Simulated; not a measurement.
## PbSe (Clausthalite, Fm-3m): zone-centre modes against carrier density

Aim: how far do free carriers move the optical modes of PbSe (Clausthalite, Fm-3m)?

Method: DFT LDA, scalar-relativistic, plane waves, PAW; PAW set soft_1.

### Step 1. Starting point

It takes space group Fm-3m (No. 225, cubic). Conventional cell: a = 6.121 Å, b = 6.121 Å, c = 6.121 Å, α = 90.00°, β = 90.00°, γ = 90.00°. Se has 6 Pb at 3.06 Å nearest. Nearest to Pb lie 6 Se at 3.06 Å. Farther neighbours and most contacts between anions are not listed.

Coordinates:

```cif
data_structure
_symmetry_space_group_name_H-M 'P 1'
_symmetry_Int_Tables_number 1
_cell_length_a 4.3284
_cell_length_b 4.3284
_cell_length_c 4.3284
_cell_angle_alpha 60.000
_cell_angle_beta 60.000
_cell_angle_gamma 60.000
_cell_volume 57.34
loop_
_atom_site_label
_atom_site_type_symbol
_atom_site_fract_x
_atom_site_fract_y
_atom_site_fract_z
_atom_site_occupancy
Se1 Se 0.50000 0.50000 0.50000 1
Pb2 Pb 0.00000 0.00000 0.00000 1
```

### Step 2. Bringing the structure to rest

The cell and atoms are relaxed, since residual forces and stress would shift the frequencies.

The input, input.yaml:

```yaml
crystal:
  lattice:
    - [0.0, 3.06065, 3.06065]
    - [3.06065, 0.0, 3.06065]
    - [3.06065, 3.06065, 0.0]
  atoms:
    - { symbol: Se, position: [0.5, 0.5, 0.5] }
    - { symbol: Pb, position: [0.0, 0.0, 0.0] }
kpoints:
  mp_grid: { grid: [10, 10, 10] }
hamiltonian:
  xc: lda
  pseudopotentials: { kind: paw, paw: { folder: soft_1 }, xc_functional: pbe }
scf:
  occupations: { method: gaussian, width: 0.01 }
output:
  forces: true
  stress: true
  eigenvalues: true
relax:
  adjacent_minimum: "off"
  f_tol: 0.005
  max_steps: 80
  cell: { stress_tol: 0.05 }
```

Run with:

```bash
$ dft run input.yaml --threads 4 --pin off --max-ram 16384MiB --backend cpu --events-out ev --progress --plain --runs-dir out
```

Numbers of over 12 decimals in the logs are rounded to 6 here.

The log of the run:

```text
Engine: dft, aarch64-unknown-linux-gnu
Pseudopotentials: kind: paw
Pseudopotential: Se, paw, valence charge 16, recommended cutoff 420 eV (normal), soft_1/Se.paw
Pseudopotential: Pb, paw, valence charge 14, recommended cutoff 420 eV (normal), soft_1/Pb.paw
Functional definition: SPW92
  exchange = slater_x
  correlation = pw_c
Crystal: 2 atoms, lattice volume = 57.342 Å³
Basis set: ecut = 420 eV, 1139 PW (Γ)
Bands: 19, of which v1, the nominal top of the filled ones, is band 15 counted from 1 (14 counted from 0)
Symmetry: 48 space group operations
Space group: Fm-3m (ITA 225), of the structure as read, at distance tolerance 3.9e-5 Å
k-points: 47 of 1000
Non-local potential: Se, projectors of the file, l = 0: 2, l = 1: 2, l = 2: 3, l = 3: 1
Non-local potential: Pb, projectors of the file, l = 0: 2, l = 1: 2, l = 2: 2, l = 3: 1
PAW form: soft (Blöchl's): semilocal exchange-correlation on the pseudo side does not see the compensation charge
PAW frozen core: Se, regenerated for the run's functional, and the local potential with it (the file was generated under x = pbe(κ = 0.804, μ = 0.219515), c = pbe(β = 0.066725))
PAW frozen core: Pb, regenerated for the run's functional, and the local potential with it (the file was generated under x = pbe(κ = 0.804, μ = 0.219515), c = pbe(β = 0.066725))
PAW one-centre angular grid: Se, 590 points (default); XC on 64 Gauss nodes
PAW one-centre angular grid: Pb, 590 points (default); XC on 64 Gauss nodes
Initial density: superposition of atomic densities (chi_scale 0.1, normalization cell, long waves kept (reshape's long-wave potential 0.00 eV rms))
Initial wavefunctions: pseudopotential atomic-orbital guess
Functional: x = slater, c = lda
SCF iter   1: F=—  HF=-16988.541381 eV  |F-HF|=—  |Δ(HF+E_count)|=         —  Δρ=2.02e-2  dr2=3.73e-1  ethr=3.10e-3  ⟨swp⟩=6.9  Hψ=4477  notcnv=0
preconditioner: auto → none  [insulator: Δε(μ)=0.396 eV  Ē_g=15.143 eV  σ=0.010 eV  W_gap=1.00  n_scr=14 (ndim 8)  ℏωp=21.9 eV  f_vac=0.000  D(μ)=0.00/eV (n_scr^D=0)  ε∞_Penn≈3.1]
SCF iter   2: F=—  HF=-16988.459046 eV  |F-HF|=—  |Δ(HF+E_count)|=   8.23e-2  Δρ=9.71e-3  dr2=8.27e-2  ethr=1.24e-3  ⟨swp⟩=2.0  Hψ=1438  notcnv=0
SCF iter   3: F=—  HF=-16988.437164 eV  |F-HF|=—  |Δ(HF+E_count)|=   2.19e-2  Δρ=9.03e-4  dr2=3.10e-4  ethr=2.76e-4  ⟨swp⟩=2.5  Hψ=1257  notcnv=0
SCF iter   4: F=—  HF=-16988.436966 eV  |F-HF|=—  |Δ(HF+E_count)|=   1.98e-4  Δρ=2.96e-4  dr2=1.93e-5  ethr=1.03e-6  ⟨swp⟩=2.0  Hψ=2034  notcnv=0
SCF iter   5: F=—  HF=-16988.436966 eV  |F-HF|=—  |Δ(HF+E_count)|=   6.59e-7  Δρ=8.78e-5  dr2=2.52e-6  ethr=6.45e-8  ⟨swp⟩=2.0  Hψ=1598  notcnv=0
SCF iter   6: F=-16988.436965 eV  HF=-16988.436965 eV  |F-HF|=2.28e-8  |Δ(HF+E_count)|=   4.07e-7  Δρ=1.97e-5  dr2=6.30e-8  ethr=3.33e-10  ⟨swp⟩=4.3  Hψ=4685  notcnv=0
SCF 1 converged in 6 iterations: F = -16988.436965 eV  dr2 = 6.30e-8
  greatest PAW one-centre occupation: 1.000 electrons in one spin orbital (limit 2), on the Se atom at site 0 (counted from 0), in its partial waves of l = 2
relax step   1: F+E_penalty+E_count = -16988.43696518 eV  Δ(F+E_penalty+E_count) = +0.000e0 eV  max|allowed force component| = 1.282e-30 eV/Å  Δτ_max = 0.0000 Å  P = -2.100 GPa  Ω = 57.342 Å³  (6 SCF iters, dr2 threshold 1.00e-7 eV, accepted)
Crystal: 2 atoms, lattice volume = 53.999 Å³
Basis set: ecut = 420 eV, 1067 PW (Γ)
Initial density: handed on by an earlier stage of this run
Initial wavefunctions: those handed on with the density
iter 1 solved again at ethr=4.56e-6 eV; its pass at ethr=3.10e-3 eV (dr2=1.37e-3 eV) is discarded
SCF iter   1: F=—  HF=-16988.448494 eV  |F-HF|=—  |Δ(HF+E_count)|=         —  Δρ=1.33e-3  dr2=1.29e-3  ethr=4.56e-6  ⟨swp⟩=2.5  Hψ=6012  notcnv=0
preconditioner: auto → none  [insulator: Δε(μ)=0.017 eV  Ē_g=15.415 eV  σ=0.010 eV  W_gap=0.77  n_scr=14 (ndim 8)  ℏωp=22.6 eV  f_vac=0.009  D(μ)=0.44/eV (n_scr^D=0)  ε∞_Penn≈3.1]
SCF iter   2: F=—  HF=-16988.448200 eV  |F-HF|=—  |Δ(HF+E_count)|=   2.93e-4  Δρ=6.54e-4  dr2=2.88e-4  ethr=4.31e-6  ⟨swp⟩=2.0  Hψ=1108  notcnv=0
SCF iter   3: F=—  HF=-16988.448139 eV  |F-HF|=—  |Δ(HF+E_count)|=   6.10e-5  Δρ=9.21e-5  dr2=2.66e-6  ethr=9.59e-7  ⟨swp⟩=2.0  Hψ=1265  notcnv=0
SCF iter   4: F=—  HF=-16988.448138 eV  |F-HF|=—  |Δ(HF+E_count)|=   1.73e-6  Δρ=3.11e-5  dr2=1.71e-7  ethr=8.88e-9  ⟨swp⟩=2.0  Hψ=1598  notcnv=0
iter 5 did not close the SCF: its close was put off for the readings that it lacked (scf_convergence_deferred on its scf_iter line)
SCF iter   5: F=-16988.448138 eV  HF=-16988.448138 eV  |F-HF|=3.79e-9  |Δ(HF+E_count)|=   2.04e-8  Δρ=3.08e-6  dr2=2.77e-9  ethr=5.71e-10  ⟨swp⟩=2.0  Hψ=1598  notcnv=0
SCF iter   6: F=-16988.448138 eV  HF=-16988.448138 eV  |F-HF|=2.44e-10  |Δ(HF+E_count)|=   1.87e-9  Δρ=8.12e-7  dr2=3.59e-10  ethr=9.24e-12  ⟨swp⟩=1.0  Hψ=2697  notcnv=0
SCF 2 converged in 6 iterations: F = -16988.448138 eV  dr2 = 3.59e-10
relax step   2: F+E_penalty+E_count = -16988.44813767 eV  Δ(F+E_penalty+E_count) = -1.117e-2 eV  max|allowed force component| = 2.432e-30 eV/Å  Δτ_max = 0.0000 Å  P = +1.199 GPa  Ω = 53.999 Å³  energy of the carried Pulay correction = +5.148e-4 eV  (6 SCF iters, dr2 threshold 2.00e-7 eV, accepted)
Crystal: 2 atoms, lattice volume = 55.168 Å³
iter 1 solved again at ethr=8.09e-7 eV; its pass at ethr=3.10e-3 eV (dr2=2.43e-4 eV) is discarded
SCF iter   1: F=—  HF=-16988.452308 eV  |F-HF|=—  |Δ(HF+E_count)|=         —  Δρ=5.00e-4  dr2=1.90e-4  ethr=8.09e-7  ⟨swp⟩=2.5  Hψ=6151  notcnv=0
preconditioner: auto → none  [insulator: Δε(μ)=0.059 eV  Ē_g=15.321 eV  σ=0.010 eV  W_gap=1.00  n_scr=14 (ndim 8)  ℏωp=22.4 eV  f_vac=0.016  D(μ)=0.00/eV (n_scr^D=0)  ε∞_Penn≈3.1]
SCF iter   2: F=—  HF=-16988.452265 eV  |F-HF|=—  |Δ(HF+E_count)|=   4.29e-5  Δρ=2.44e-4  dr2=3.25e-5  ethr=6.34e-7  ⟨swp⟩=2.0  Hψ=1240  notcnv=0
SCF iter   3: F=—  HF=-16988.452261 eV  |F-HF|=—  |Δ(HF+E_count)|=   4.26e-6  Δρ=1.05e-4  dr2=6.91e-6  ethr=1.08e-7  ⟨swp⟩=2.9  Hψ=1590  notcnv=0
SCF iter   4: F=-16988.452260 eV  HF=-16988.452260 eV  |F-HF|=3.78e-10  |Δ(HF+E_count)|=   8.38e-7  Δρ=1.61e-5  dr2=5.73e-8  ethr=6.67e-10  ⟨swp⟩=4.5  Hψ=4219  notcnv=0
SCF 3 converged in 4 iterations: F = -16988.452260 eV  dr2 = 5.73e-8
relax step   3: F+E_penalty+E_count = -16988.45225967 eV  Δ(F+E_penalty+E_count) = -4.122e-3 eV  max|allowed force component| = 1.762e-29 eV/Å  Δτ_max = 0.0000 Å  P = -0.031 GPa  Ω = 55.168 Å³  energy of the carried Pulay correction = +3.297e-4 eV  (4 SCF iters, dr2 threshold 2.00e-7 eV, accepted)
Initial wavefunctions: pseudopotential atomic-orbital guess (no wavefunctions were taken with the density)
iter 1 solved again at ethr=5.82e-8 eV; its pass at ethr=3.10e-3 eV (dr2=1.74e-5 eV) is discarded
SCF iter   1: F=—  HF=-16988.451942 eV  |F-HF|=—  |Δ(HF+E_count)|=         —  Δρ=4.30e-5  dr2=1.65e-7  ethr=5.82e-8  ⟨swp⟩=3.5  Hψ=7320  notcnv=0
preconditioner: auto → none  [insulator: Δε(μ)=0.058 eV  Ē_g=15.325 eV  σ=0.010 eV  W_gap=1.00  n_scr=14 (ndim 8)  ℏωp=22.4 eV  f_vac=0.016  D(μ)=0.00/eV (n_scr^D=0)  ε∞_Penn≈3.1]
SCF iter   2: F=—  HF=-16988.451942 eV  |F-HF|=—  |Δ(HF+E_count)|=   3.26e-7  Δρ=2.13e-5  dr2=3.99e-8  ethr=5.48e-10  ⟨swp⟩=2.0  Hψ=1595  notcnv=0
SCF iter   3: F=—  HF=-16988.451942 eV  |F-HF|=—  |Δ(HF+E_count)|=   3.03e-8  Δρ=4.87e-6  dr2=8.09e-9  ethr=1.33e-10  ⟨swp⟩=2.1  Hψ=1113  notcnv=0
SCF iter   4: F=—  HF=-16988.451942 eV  |F-HF|=—  |Δ(HF+E_count)|=  6.29e-10  Δρ=1.29e-6  dr2=1.03e-9  ethr=2.70e-11  ⟨swp⟩=2.8  Hψ=1532  notcnv=0
SCF iter   5: F=-16988.451942 eV  HF=-16988.451942 eV  |F-HF|=1.46e-11  |Δ(HF+E_count)|=  2.95e-10  Δρ=2.67e-7  dr2=1.83e-11  ethr=1.00e-12  ⟨swp⟩=4.9  Hψ=4870  notcnv=0
SCF 4 converged in 5 iterations: F = -16988.451942 eV  dr2 = 1.83e-11
relax step   4: F+E_penalty+E_count = -16988.45194164 eV  Δ(F+E_penalty+E_count) = +3.180e-4 eV  max|allowed force component| = 1.341e-29 eV/Å  Δτ_max = 0.0000 Å  P = -0.033 GPa  Ω = 55.168 Å³  stress off target by 3.26e-2 GPa  SCF on the basis re-selected at this cell (its energy is not comparable with the rows above)  (5 SCF iters)
basis re-selected at this cell: Δ(F+E_penalty+E_count) = +3.180e-4 eV, ΔP = -0.001 GPa vs the last step (what re-selecting the basis moved, of the pressure what is left beyond the Pulay correction that the steps carried, after the strain that the cell walked since its last selection, with what the two solves' SCF thresholds leave and, on support functions, any second-order correction that the steps lacked; it is no m [...]
SCF converged after 5 iterations
Free energy (F): -16988.451942 eV
Harris-Foulkes:  -16988.451942 eV  (|F-HF|=1.46e-11)
Internal energy: -16988.451942 eV  (E = F + TS)
E sigma→0 (E₀):  -16988.451942 eV
Fermi energy:    9.288013 eV
--- Per-component energies (eV) ---
  E_band       = -423.557680
  E_kinetic    = 404.605412
  E_local      = -3666.318027  (includes V_loc(G=0)·N_el)
  E_nonlocal   = -40.968611
  E_hartree    = 1786.495415
  E_xc         = -290.401987
  E_vxc        = -230.887854  (∫ρ·V_xc dr)
  E_paw        = -12133.242461  (= ΣΔE_a)
  E_vpaw       = -462.978955  (= ΣTr[D̂ρ^β])
  E_aug_tail   = -0.000354  (compensation charges beyond the density's cutoff)
  E_ewald      = -3050.761065
  E_core_change = 2.139736  (= ΣΔE_core)
  E_smearing   = -0.000000  (= −TS)
  E_closure    = -0.000000  (closes the sum)
  Σ components = -16988.451942   (vs F -16988.451942, Δ=0.00e0)
--- Forces (eV/Å), atoms counted from 1 ---
  atom   1  Se    -0.00000000     0.00000000     0.00000000
  atom   2  Pb    -0.00000000     0.00000000    -0.00000000
  max |Σ_I F_I| component: 4.47e-29 eV/Å
--- Stress (GPa, compression-positive) ---
       -0.032648      -0.000000      -0.000000
        0.000000      -0.032648       0.000000
       -0.000000       0.000000      -0.032648
  P = ⅓ Tr σ = -0.0326 GPa (-0.326 kbar)
--- Band table (eV; the first three rows and the last of 47) ---
  k-point 0: bands = [... 11 lower, 2.8590, 7.2143, 7.2143, 7.2143, 13.9346, 13.9346, 13.9346, 15.6754]
  k-point 1: bands = [... 11 lower, 2.5700, 7.2432, 7.2432, 7.4195, 13.1387, 13.4451, 13.4451, 15.4965]
  k-point 2: bands = [... 11 lower, 1.8774, 7.3292, 7.3292, 7.8706, 11.8747, 12.5163, 12.5163, 15.4695]
  k-point 46: bands = [... 11 lower, 1.0245, 4.4480, 5.0020, 7.9898, 11.4909, 13.7529, 14.5167, 16.2368]
--- Relaxed structure (3 steps of the walk, 3 accepted, 1 SCFs on fresh bases) ---
  F+E_penalty+E_count = -16988.45194164 eV   max|allowed force component| = 1.341e-29 eV/Å   (the final SCF, on the basis selected at the relaxed cell)
  cell:  # Å, volume = 55.1677 Å³
    - [0, 3.021470, 3.021470]
    - [3.021470, 0, 3.021470]
    - [3.021470, 3.021470, 0]
  atoms:
    - { symbol: Se, position: [0.500000, 0.500000, 0.500000] }
    - { symbol: Pb, position: [0, 0, 0] }
```

Wall time 3.3 s (4 threads of Arm Neoverse V1, shared host); peak memory 0.38 GiB; 11 s of CPU time.

The steps of the relaxation:

| step | energy less that of the first step (eV) | largest force component (eV/Å) | pressure (GPa) | volume (Å³) |
| --- | --- | --- | --- | --- |
| 1 | 0.0000 | 0.0000 | -2.10 | 57.34 |
| 2 | -0.0112 | 0.0000 | 1.20 | 54.00 |
| 3 | -0.0153 | 0.0000 | -0.03 | 55.17 |
| 4* | -0.0150 | 0.0000 | -0.03 | 55.17 |

Relaxation steps marked * repeat the geometry before them on a plane-wave basis chosen anew for their cell, so energy and pressure can jump there.

The run keeps the 48 symmetry operations that it works with, so distortions that break them were not tested.

| conventional cell, symmetrised | before | after | change |
| --- | --- | --- | --- |
| a (Å) | 6.121 | 6.043 | -1.3 % |
| b (Å) | 6.121 | 6.043 | -1.3 % |
| c (Å) | 6.121 | 6.043 | -1.3 % |
| volume (Å³/atom) | 28.67 | 27.58 | -3.8 % |

Final coordinates:

```
Se Pb
1.0
     0.00000    3.02147    3.02147
     3.02147    0.00000    3.02147
     3.02147    3.02147    0.00000
Se Pb
1 1
Direct
  0.50000 0.50000 0.50000
  0.00000 0.00000 0.00000
```

Numbers from this step:

```
pressure          : -0.03265 GPa
volume per atom   : 27.58 Å³
gap on the k-mesh : 0.05845 eV
```

In this step the volume went from 28.67 to 27.58 Å³/atom.

### Step 3. Tight relaxation

Phonons need small forces and stress, so the relaxation is finished with tight tolerances on 12×12×12 k points.

input.yaml, the sections that differ from step 2:

```yaml
crystal:
  lattice:
    - [0.0, 3.0214696022, 3.0214696022]
    - [3.0214696022, 0.0, 3.0214696022]
    - [3.0214696022, 3.0214696022, 0.0]
  atoms:
    - { symbol: Se, position: [0.5, 0.5, 0.5] }
    - { symbol: Pb, position: [0.0, 0.0, 0.0] }
kpoints:
  mp_grid: { grid: [12, 12, 12] }
relax:
  adjacent_minimum: "off"
  f_tol: 0.001
  max_steps: 60
  cell: { stress_tol: 0.01 }
# hamiltonian, scf, output: as in step 2
```

The log of the run:

```text
[...]
Crystal: 2 atoms, lattice volume = 55.168 Å³
Basis set: ecut = 420 eV, 1067 PW (Γ)
Bands: 19, of which v1, the nominal top of the filled ones, is band 15 counted from 1 (14 counted from 0)
Symmetry: 48 space group operations
[...]
k-points: 72 of 1728
[...]
k-point 71: bands = [... 11 lower, 0.9759, 4.7181, 4.7181, 8.4065, 11.0081, 14.1517, 14.1517, 16.9940]
--- Relaxed structure (3 steps of the walk, 3 accepted, 1 SCFs on fresh bases) ---
[...]
cell:  # Å, volume = 55.1400 Å³
    - [0, 3.020964, 3.020964]
    - [3.020964, 0, 3.020964]
    - [3.020964, 3.020964, 0]
  atoms:
    - { symbol: Se, position: [0.5, 0.5, 0.5] }
    - { symbol: Pb, position: [0, 0, 0] }
[key lines of the parts left out:]
SCF converged after 4 iterations
Free energy (F): -16988.451681 eV
Fermi energy:    9.296223 eV
P = ⅓ Tr σ = -0.0001 GPa (-0.001 kbar)
```

Elapsed: 4.2 s, on 4 threads; peak memory 0.39 GiB.

Little changed from the start: no atom moved by 0.005 Å and no cell edge by 0.1 %.

Numbers from this step:

```yaml
pressure: -8.40e-5 GPa
volume_per_atom: 27.57 Å³
gap_on_the_k_mesh: 0.05652 eV
```

The forces vanish by symmetry and the pressure is 0.000 GPa, within the tolerances set. The cell now holds 27.57 Å³/atom.

### Step 4. Ground state of a member: no carriers

The cell of the neutral crystal is kept with no carriers. The bands are sampled on 30×30×30 points with Fermi-Dirac filling of 0.03 eV.

input.yaml, the sections that differ from step 3:

```yaml
crystal:
  lattice:
    - [0.0, 3.0209637457, 3.0209637457]
    - [3.0209637457, 0.0, 3.0209637457]
    - [3.0209637457, 3.0209637457, 0.0]
  atoms:
    - { symbol: Se, position: [0.5, 0.5, 0.5] }
    - { symbol: Pb, position: [0.0, 0.0, 0.0] }
kpoints:
  mp_grid: { grid: [30, 30, 30] }
scf:
  occupations: { method: fermi_dirac, width: 0.03 }
# hamiltonian, output: as in step 3
# relax: removed
```

The log of the run:

```text
[...]
Crystal: 2 atoms, lattice volume = 55.140 Å³
Basis set: ecut = 420 eV, 1067 PW (Γ)
Bands: 19, of which v1, the nominal top of the filled ones, is band 15 counted from 1 (14 counted from 0)
Symmetry: 48 space group operations
[...]
k-points: 752 of 27000
[...]
SCF iter   1: F=—  HF=-16988.548528 eV  |F-HF|=—  |Δ(HF+E_count)|=         —  Δρ=2.02e-2  dr2=3.40e-1  ethr=3.10e-3  ⟨swp⟩=6.8  Hψ=72567  notcnv=0
[...]
SCF iter   6: F=-16988.451620 eV  HF=-16988.451620 eV  |F-HF|=3.41e-8  |Δ(HF+E_count)|=   5.21e-7  Δρ=2.03e-5  dr2=6.68e-8  ethr=3.33e-10  ⟨swp⟩=3.7  Hψ=71340  notcnv=0
SCF 1 converged in 6 iterations: F = -16988.451620 eV  dr2 = 6.68e-8
[...]
SCF converged after 6 iterations
Free energy (F): -16988.451620 eV
[...]
Internal energy: -16988.451603 eV  (E = F + TS)
E sigma→0 (E₀):  -16988.451612 eV
Entropy (-TS):   -0.000017 eV (-0.009 meV/atom)
Fermi energy:    9.294189 eV
[...]
--- Stress (GPa, compression-positive) ---
       -0.002642       0.000000       0.000000
        0.000000      -0.002642      -0.000000
        0.000000      -0.000000      -0.002642
  P = ⅓ Tr σ = -0.0026 GPa (-0.026 kbar)
--- Band table (eV; the first three rows and the last of 752) ---
  k-point 0: bands = [... 11 lower, 2.8684, 7.2207, 7.2207, 7.2207, 13.9442, 13.9442, 13.9442, 15.6829]
  k-point 1: bands = [... 11 lower, 2.8342, 7.2239, 7.2239, 7.2455, 13.8299, 13.8805, 13.8805, 15.6535]
  k-point 2: bands = [... 11 lower, 2.7349, 7.2335, 7.2335, 7.3168, 13.5360, 13.7056, 13.7056, 15.5822]
  k-point 751: bands = [... 11 lower, 0.9821, 4.6260, 4.8129, 8.3531, 11.0707, 14.0221, 14.2795, 16.7288]
```

It took 8.7 s on 4 threads; peak memory 0.83 GiB.

The column dr2 measures how far the density is from self-consistency, as an energy; F and HF (Harris–Foulkes) agree once it is small.

The forces vanish by symmetry.

(Part 1 of 2 ends here.)

[Logs are printed without paths, hosts, clocks, repeated set-up lines and the standing remarks that a program may print on its own settings, such as how far it seeks lower states.]

[Hosts, paths, dates, database ids (printed as entryN), source tags and the programs' standing remarks are cut or masked in the printed files.]
